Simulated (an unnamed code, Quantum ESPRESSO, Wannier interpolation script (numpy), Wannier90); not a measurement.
# CrB2: intrinsic Hall effects

How large a transverse current does the Berry curvature of CrB2 drive, and how does it follow the filling?

Calculated with the unnamed code; PBE, plane waves, spinors with spin–orbit coupling; Wannier interpolation.

**1. The starting structure**

It takes space group P6/mmm (No. 191, hexagonal). The conventional cell has a = 2.970 Å, b = 2.970 Å, c = 3.070 Å, α = 90.00°, β = 90.00°, γ = 120.00°. Nearest to Cr lie 12 B at 2.30 Å. Nearest to B lie 3 B at 1.71 Å and 6 Cr at 2.30 Å. Farther neighbours are not listed.

The cell is taken from the Crystallography Open Database. 

**2. SCF on spinors**

Without spin–orbit coupling the anomalous Hall conductivity of a collinear magnet vanishes, so the run uses two-component states. It also sets the energy scale for the windows of the Wannier step. With the coupling on, the direction of the moments lowers the symmetry and decides which components may be finite. A path through the zone is solved too, as a test for the model.

Starting order: parallel moments, majority spin along (0.00, 0.00, 1.00).

The input, input.yaml:

```yaml
crystal:
  lattice:
    - [2.97, 0.0, 0.0]
    - [-1.485, 2.5720954492, 0.0]
    - [0.0, 0.0, 3.07]
  atoms:
    - { symbol: Cr, position: [0.0, 0.0, 0.0], spin: 2.5, spin_axis: [0.0, 0.0, 1.0] }
    - { symbol: B, position: [0.3333333333, 0.6666666667, 0.5] }
    - { symbol: B, position: [0.6666666667, 0.3333333333, 0.5] }
kpoints:
  mp_grid: { grid: [7, 7, 6] }
  band_path:
    path:
      - [0.0, 0.0, 0.0]
      - [0.5, 0.0, 0.0]
      - [0.3333333333, 0.3333333333, 0.0]
      - [0.0, 0.0, 0.0]
      - [0.0, 0.0, 0.5]
      - [0.5, 0.0, 0.5]
    npoints: 15
scf:
  occupations: { method: fermi_dirac, width: 0.05 }
  n_extra_bands: 24
  max_iter: 120
hamiltonian:
  xc: pbe
  pseudopotentials: { kind: nc_fr }
magnetization:
  noncollinear: true
  spin_orbit: true
basis:
  ecutwfc: 900.0
output:
  write_bands: true
  eigenvalues: true
checkpoint:
  write: ck
```

The run is started by

```console
dft run input.yaml --threads 4 --pin off --max-ram 9216MiB --backend cpu --events-out ev --progress --plain --runs-dir out
```

Numbers of over 12 decimals in the logs are rounded to 6 here.

The program printed:

```text
Warning: basis.ecutwfc = 900 eV is below the records' recommended 1278.935154 eV, and the density's cutoff is lower with it unless basis.ecutrho_ratio is high enough to keep the records' density cutoff: compare with a run at a higher cutoff
scf.n_extra_bands = 24 over 20 filled bands (N_el = 20.0): the run solves 44 bands
Engine: dft, aarch64-unknown-linux-gnu
Pseudopotentials: kind: nc_fr
Pseudopotential: Cr, nc_fr, valence charge 14, recommended cutoff 1278.935154 eV (normal), Cr.nc_fr.paw (PseudoDojo's, or run here from an input of PseudoDojo's: the run reads no file of this project's for it)
Pseudopotential: B, nc_fr, valence charge 3, recommended cutoff 1034.032677 eV (normal), B.nc_fr.paw (PseudoDojo's, or run here from an input of PseudoDojo's: the run reads no file of this project's for it)
Functional definition: PBE
  parameter kappa = 0.804
  parameter beta = 0.066725
  exchange = pbe_x(kappa = kappa, mu = beta*pi^2/3)
  correlation = pbe_c(beta = beta)
Crystal: 3 atoms, lattice volume = 23.452 Å³
Basis set: ecut = 900 eV, 1461 PW (Γ)
Bands: 44, of which v1, the nominal top of the filled ones, is band 20 counted from 1 (19 counted from 0)
Symmetry: 12 space group operations + 12 with time reversal
Magnetic group: BNS 191.240 (UNI 1470), of the structure as read, at distance tolerance 2.9e-5 Å
k-points: 32 of 294 (time reversal used)
Projection manifold: j_resolved (fully-relativistic pseudo-atomic orbitals)
Non-local potential: Cr, projectors of the file, l = 0: 2, l = 1: 4, l = 2: 4
Non-local potential: B, projectors of the file, l = 0: 2, l = 1: 4
Initial density: superposition of atomic densities (chi_scale 0.1, normalization cell)
Starting moments: Σ|m| = 2.5 μB on 1 of 3 sites
Initial wavefunctions: pseudopotential atomic-orbital guess
Functional: x = pbe(κ = 0.804, μ = 0.219515), c = pbe(β = 0.066725)
SCF iter   1: F=—  HF=-2588.134551 eV  |F-HF|=—  |Δ(HF+E_count)|=         —  Δρ=3.19e-1  dr2=3.25e1  dr2_m=2.81e0  ethr=3.10e-3  |M|=1.02e0 ∫|m|=1.08e0 μB  |m|>n=0.0e0 m-floor=0.0e0 τ_xc=0.0e0 mc-row=0.0e0  β_m=0.30  ⟨swp⟩=5.9  Hψ=7215  notcnv=0  defer=249
preconditioner: auto → none  [metal: Δε(μ)=0.052 eV  Ē_g=16.463 eV  σ=0.050 eV  W_gap=0.25  n_scr=8 (ndim 8)  ℏωp=26.6 eV  f_vac=0.000  D(μ)=1.39/eV (n_scr^D=20)  sad-step TF]
SCF iter   2: F=—  HF=-2583.061140 eV  |F-HF|=—  |Δ(HF+E_count)|=    5.07e0  Δρ=1.07e-1  dr2=3.99e0  dr2_m=4.89e-1  ethr=3.10e-3  |M|=1.54e0 ∫|m|=1.61e0 μB  |m|>n=0.0e0 m-floor=0.0e0 τ_xc=1.1e-4 mc-row=0.0e0  β_m=0.30  ⟨swp⟩=3.0  Hψ=2923  notcnv=0  defer=437
SCF iter   3: F=—  HF=-2582.386720 eV  |F-HF|=—  |Δ(HF+E_count)|=   6.74e-1  Δρ=5.93e-2  dr2=1.98e-1  dr2_m=1.89e-1  ethr=3.10e-3  |M|=1.68e0 ∫|m|=1.84e0 μB  |m|>n=0.0e0 m-floor=0.0e0 τ_xc=1.1e-3 mc-row=0.0e0  β_m=0.30  ⟨swp⟩=2.9  Hψ=2142  notcnv=0  defer=446
SCF iter   4: F=—  HF=-2582.366241 eV  |F-HF|=—  |Δ(HF+E_count)|=   2.05e-2  Δρ=4.71e-2  dr2=4.45e-2  dr2_m=1.19e-1  ethr=9.91e-4  |M|=1.64e0 ∫|m|=1.79e0 μB  |m|>n=0.0e0 m-floor=0.0e0 τ_xc=2.3e-3 mc-row=0.0e0  β_m=0.30  ⟨swp⟩=2.1  Hψ=2563  notcnv=0  defer=466
SCF iter   5: F=—  HF=-2582.379913 eV  |F-HF|=—  |Δ(HF+E_count)|=   1.37e-2  Δρ=3.46e-2  dr2=4.63e-3  dr2_m=6.45e-2  ethr=2.22e-4  |M|=1.65e0 ∫|m|=1.81e0 μB  |m|>n=0.0e0 m-floor=0.0e0 τ_xc=3.2e-3 mc-row=0.0e0  β_m=1.00  ⟨swp⟩=2.4  Hψ=1495  notcnv=0  defer=468
SCF iter   6: F=—  HF=-2582.406286 eV  |F-HF|=—  |Δ(HF+E_count)|=   2.64e-2  Δρ=6.87e-3  dr2=6.95e-4  dr2_m=2.57e-3  ethr=2.32e-5  |M|=1.65e0 ∫|m|=1.82e0 μB  |m|>n=0.0e0 m-floor=0.0e0 τ_xc=3.9e-3 mc-row=0.0e0  β_m=1.00  ⟨swp⟩=2.5  Hψ=2177  notcnv=0  defer=468
SCF iter   7: F=—  HF=-2582.407623 eV  |F-HF|=—  |Δ(HF+E_count)|=   1.34e-3  Δρ=1.98e-3  dr2=9.74e-5  dr2_m=2.30e-4  ethr=3.48e-6  |M|=1.65e0 ∫|m|=1.83e0 μB  |m|>n=0.0e0 m-floor=0.0e0 τ_xc=4.6e-3 mc-row=0.0e0  β_m=1.00  ⟨swp⟩=2.0  Hψ=1967  notcnv=0  defer=468
SCF iter   8: F=—  HF=-2582.407725 eV  |F-HF|=—  |Δ(HF+E_count)|=   1.02e-4  Δρ=5.69e-4  dr2=1.39e-5  dr2_m=3.14e-5  ethr=4.87e-7  |M|=1.65e0 ∫|m|=1.83e0 μB  |m|>n=0.0e0 m-floor=0.0e0 τ_xc=5.3e-3 mc-row=0.0e0  β_m=1.00  ⟨swp⟩=2.0  Hψ=1546  notcnv=0  defer=468
SCF iter   9: F=—  HF=-2582.407736 eV  |F-HF|=—  |Δ(HF+E_count)|=   1.07e-5  Δρ=3.06e-4  dr2=2.99e-6  dr2_m=1.30e-5  ethr=6.97e-8  |M|=1.66e0 ∫|m|=1.83e0 μB  |m|>n=0.0e0 m-floor=0.0e0 τ_xc=5.8e-3 mc-row=0.0e0  β_m=0.30  ⟨swp⟩=2.0  Hψ=1576  notcnv=0  defer=468
Mixer restart at iter 9: flushing history
spin-set hold released at iteration 9 (site moments contracting): the magnetisation degrees of freedom join the quasi-Newton model from the next iteration; the mixer history was flushed
SCF iter  10: F=—  HF=-2582.407738 eV  |F-HF|=—  |Δ(HF+E_count)|=   2.38e-6  Δρ=2.40e-4  dr2=1.36e-6  dr2_m=8.18e-6  ethr=1.50e-8  |M|=1.66e0 ∫|m|=1.83e0 μB  |m|>n=0.0e0 m-floor=0.0e0 τ_xc=6.2e-3 mc-row=0.0e0  β_m=0.65  ⟨swp⟩=2.6  Hψ=1501  notcnv=0  defer=468
SCF iter  11: F=—  HF=-2582.407746 eV  |F-HF|=—  |Δ(HF+E_count)|=   8.06e-6  Δρ=3.02e-4  dr2=2.46e-5  dr2_m=2.69e-6  ethr=6.78e-9  |M|=1.66e0 ∫|m|=1.83e0 μB  |m|>n=0.0e0 m-floor=0.0e0 τ_xc=7.2e-3 mc-row=0.0e0  β_m=0.20  ⟨swp⟩=2.7  Hψ=1649  notcnv=0  defer=468  recentre
SCF iter  12: F=—  HF=-2582.407741 eV  |F-HF|=—  |Δ(HF+E_count)|=   5.10e-6  Δρ=1.55e-4  dr2=3.04e-7  dr2_m=3.41e-6  ethr=6.78e-9  |M|=1.66e0 ∫|m|=1.83e0 μB  |m|>n=0.0e0 m-floor=0.0e0 τ_xc=6.9e-3 mc-row=0.0e0  β_m=0.47  ⟨swp⟩=2.6  Hψ=1640  notcnv=0  defer=468
SCF iter  13: F=—  HF=-2582.407744 eV  |F-HF|=—  |Δ(HF+E_count)|=   2.19e-6  Δρ=1.97e-5  dr2=8.08e-9  dr2_m=1.27e-8  ethr=5.00e-10  |M|=1.66e0 ∫|m|=1.83e0 μB  |m|>n=0.0e0 m-floor=0.0e0 τ_xc=8.2e-3 mc-row=0.0e0  β_m=0.66  ⟨swp⟩=12.2  Hψ=8350  notcnv=0
SCF iter  14: F=-2582.407744 eV  HF=-2582.407744 eV  |F-HF|=8.99e-10  |Δ(HF+E_count)|=   7.97e-9  Δρ=6.84e-6  dr2=3.96e-10  dr2_m=2.74e-9  ethr=4.04e-11  |M|=1.66e0 ∫|m|=1.83e0 μB  |m|>n=0.0e0 m-floor=0.0e0 τ_xc=8.2e-3 mc-row=0.0e0  ⟨swp⟩=2.9  Hψ=2251  notcnv=0
SCF 1 converged in 14 iterations: F = -2582.407744 eV  dr2 = 3.96e-10
NSCF: frozen V_eff on 76 k-points
SCF converged after 14 iterations
Magnetization: |M| = 1.6565 μB,  M = (-0.0000, +0.0000, +1.6565) μB
Absolute magnetization: 1.8293 μB (∫|m|)
  site 0: m = (-0.0000, +0.0000, +1.5920) μB, |m| = 1.5920 μB  (R = 0.95 Å)
  site 1: m = (-0.0000, +0.0000, -0.0254) μB, |m| = 0.0254 μB  (R = 0.71 Å)
  site 2: m = (-0.0000, +0.0000, -0.0254) μB, |m| = 0.0254 μB  (R = 0.71 Å)
Free energy (F): -2582.407744 eV
Harris-Foulkes:  -2582.407744 eV  (|F-HF|=8.99e-10)
Internal energy: -2582.393345 eV  (E = F + TS)
E sigma→0 (E₀):  -2582.400544 eV
Entropy (-TS):   -0.014398 eV (-4.799 meV/atom)
Fermi energy:    16.558476 eV
--- Per-component energies (eV) ---
  E_band       = -137.285210
  E_kinetic    = 1167.344653
  E_local      = -1900.375679  (includes V_loc(G=0)·N_el)
  E_nonlocal   = -174.745759
  E_hartree    = 609.323930
  E_xc         = -428.586760
  E_vxc        = -448.155787  (∫ρ·V_xc dr)
  E_ewald      = -1855.353730
  E_smearing   = -0.014398  (= −TS)
  E_closure    = 0.000000  (closes the sum)
  Σ components = -2582.407744   (vs F -2582.407744, Δ=0.00e0)
--- Band table (eV; the first three rows and the last of 32) ---
  k-point 0: bands = [... 16 lower, 13.7896, 14.3432, 15.9564, 15.9936, 17.2773, 17.3133, 18.5551, 18.5975, ... 20 higher]
  k-point 1: bands = [... 16 lower, 14.5969, 15.4870, 15.5222, 16.1101, 16.6645, 16.6957, 18.0369, 18.0749, ... 20 higher]
  k-point 2: bands = [... 16 lower, 14.7360, 14.7664, 15.3743, 15.7842, 15.8061, 16.7826, 16.8085, 17.4993, ... 20 higher]
  k-point 31: bands = [... 16 lower, 12.2005, 12.8213, 16.0828, 17.4548, 18.3145, 18.6267, 18.6775, 19.1162, ... 20 higher]
```

Elapsed: 14 s, on 4 threads of Arm Neoverse V2, shared host; peak memory 0.54 GiB; 53 s of CPU time.

Numbers from this step:

| Property | Result |
| --- | --- |
| Fermi energy | 16.56 eV |
| magnetization | 1.656 μB |

Spin moment about the atom, smooth weight 0.5 Å wide by atom:

```tsv
atom	x (μB)	y (μB)	z (μB)	size
Cr1	0.00	0.00	1.56	1.56
B2	0.00	0.00	0.07	0.07
B3	0.00	0.00	0.07	0.07
```

The run ends ferromagnetic, in the typed pattern.

The cutoff lies under the one recommended for these potentials, to save time; total energies need not be converged at it.

**3. Overlaps and projections**

Hall sums need up to millions of k-points, far too many to solve directly. Wannier functions carry the Hamiltonian from a coarse mesh to any point. States in the frozen window are kept exactly on the mesh, and the wide outer window gives the s and p orbitals states to project on.

Trial orbitals: Cr 4s, Cr 4p, Cr 3d, B 2s and B 2p (34 spinor functions). The windows are counted from the Fermi energy of the run before: outer to 48.0 eV above it, frozen to 2.0 eV.

input.yaml, the sections that differ from step 2:

```yaml
kpoints:
  mp_grid: { grid: [7, 7, 6] }
checkpoint:
  read: ck
  post_process_only: true
output:
  wannier:
    kmesh: [4, 4, 4]
    projections:
      - { species: Cr, l: s, shell: 4 }
      - { species: Cr, l: p, shell: 4 }
      - { species: Cr, l: d, shell: 3 }
      - { species: B, l: s, shell: 2 }
      - { species: B, l: p, shell: 2 }
    seedname: w
    disentanglement: { window: [1.67, 64.56], frozen_window: [1.67, 18.56] }
# crystal, scf, hamiltonian, magnetization, basis: as in step 2
```

The program printed:

```text
[...]
Cr: the file doesn't list 4p, so it is added from the neutral free atom
[...]
Crystal: 3 atoms, lattice volume = 23.452 Å³
Basis set: ecut = 900 eV, 1461 PW (Γ)
Bands: 44, of which v1, the nominal top of the filled ones, is band 20 counted from 1 (19 counted from 0)
Symmetry: 12 space group operations + 12 with time reversal
[...]
k-points: 32 of 294 (time reversal used)
Projection manifold: j_resolved (fully-relativistic pseudo-atomic orbitals)
[...]
Stability of the state it starts from, as read at its close in the noncollinear treatment: not read negative (Ritz values of 1 − χ₀K, real part plus size of imaginary part, from 0.58 to 0.99, by its mixing steps under the symmetry group of the SCF that read it)
Starting moments: Σ|m| = 2.5 μB on 1 of 3 sites; this step starts from the density that it was given
[...]
NSCF: frozen V_eff on 32 k-points
SCF 1: post-processed at a frozen density
[...]
WARN: eigensolver did not converge in 9 slots of this pass, the one above among them; of largest residual over every band (k=0): 2 band(s) unlocked (lowest unlocked band 42, counted from 0; max residual 1.69e-3 eV among the unlocked bands, 1.69e-3 eV over every band); of lowest unlocked band (k=0): band 42
the Wannier pass solved 15 of the 64 points of its mesh, and has the states at the others by symmetry: states obtained by the crystal's operations at points that were solved too leave a residual of 1.10e-12 eV (read by the count's bands and the next), within 1.11e-5 eV
[...]
post-processed at a frozen density (a non-self-consistent diagonalisation pass)
Frozen density: held to its close (this run's Kohn–Sham map moves it by 0.999 times the closing residual that it is held to, a close tighter than 2.5e-8 e/Å³ being held as that figure; up to 4 times is held)
Magnetization: |M| = 1.6565 μB,  M = (-0.0000, +0.0000, +1.6565) μB
Absolute magnetization: 1.8293 μB (∫|m|)
  site 0: m = (-0.0000, -0.0000, +1.5920) μB, |m| = 1.5920 μB  (R = 0.95 Å)
  site 1: m = (+0.0000, +0.0000, -0.0254) μB, |m| = 0.0254 μB  (R = 0.71 Å)
  site 2: m = (+0.0000, -0.0000, -0.0254) μB, |m| = 0.0254 μB  (R = 0.71 Å)
Free energy (F): -2582.407744 eV
[...]
Internal energy: -2582.393345 eV  (E = F + TS)
E sigma→0 (E₀):  -2582.400544 eV
Entropy (-TS):   -0.014398 eV (-4.799 meV/atom)
Fermi energy:    16.558476 eV
[...]
--- Band table (eV; the first three rows and the last of 32) ---
  k-point 0: bands = [... 16 lower, 13.7896, 14.3432, 15.9564, 15.9936, 17.2773, 17.3133, 18.5551, 18.5975, ... 20 higher]
  k-point 1: bands = [... 16 lower, 14.5969, 15.4870, 15.5222, 16.1101, 16.6645, 16.6957, 18.0369, 18.0749, ... 20 higher]
  k-point 2: bands = [... 16 lower, 14.7360, 14.7664, 15.3743, 15.7842, 15.8061, 16.7826, 16.8085, 17.4993, ... 20 higher]
  k-point 31: bands = [... 16 lower, 12.2005, 12.8213, 16.0828, 17.4548, 18.3145, 18.6267, 18.6775, 19.1162, ... 20 higher]
```

Run time: 21 s. Hardware: 4 threads; peak memory 0.71 GiB.

The run warns that some states missed the solver's threshold; the test on the path below shows whether that reached the model.

The run wrote the overlaps, projections and energies for the next step.

(Part 1 of 3 ends here.)

[Logs and program files are shortened in this print: banners, set-up blocks, solver, clock and traceback lines can be left out without a mark of their own.]

[Logs are printed without paths, hosts, clocks, repeated set-up lines and the standing remarks that a program may print on its own settings, such as how far it seeks lower states.]

[Hosts, paths, dates, database ids (printed as entryN), source tags and the programs' standing remarks are cut or masked in the printed files.]

[Where a cell is said to come from a database of computed structures, the database is the Materials Project.]

[Lattice constants of own cells that a recipe calls measured were typed without a cited source.]

[This study's Quantum ESPRESSO runs used version 7.5.]
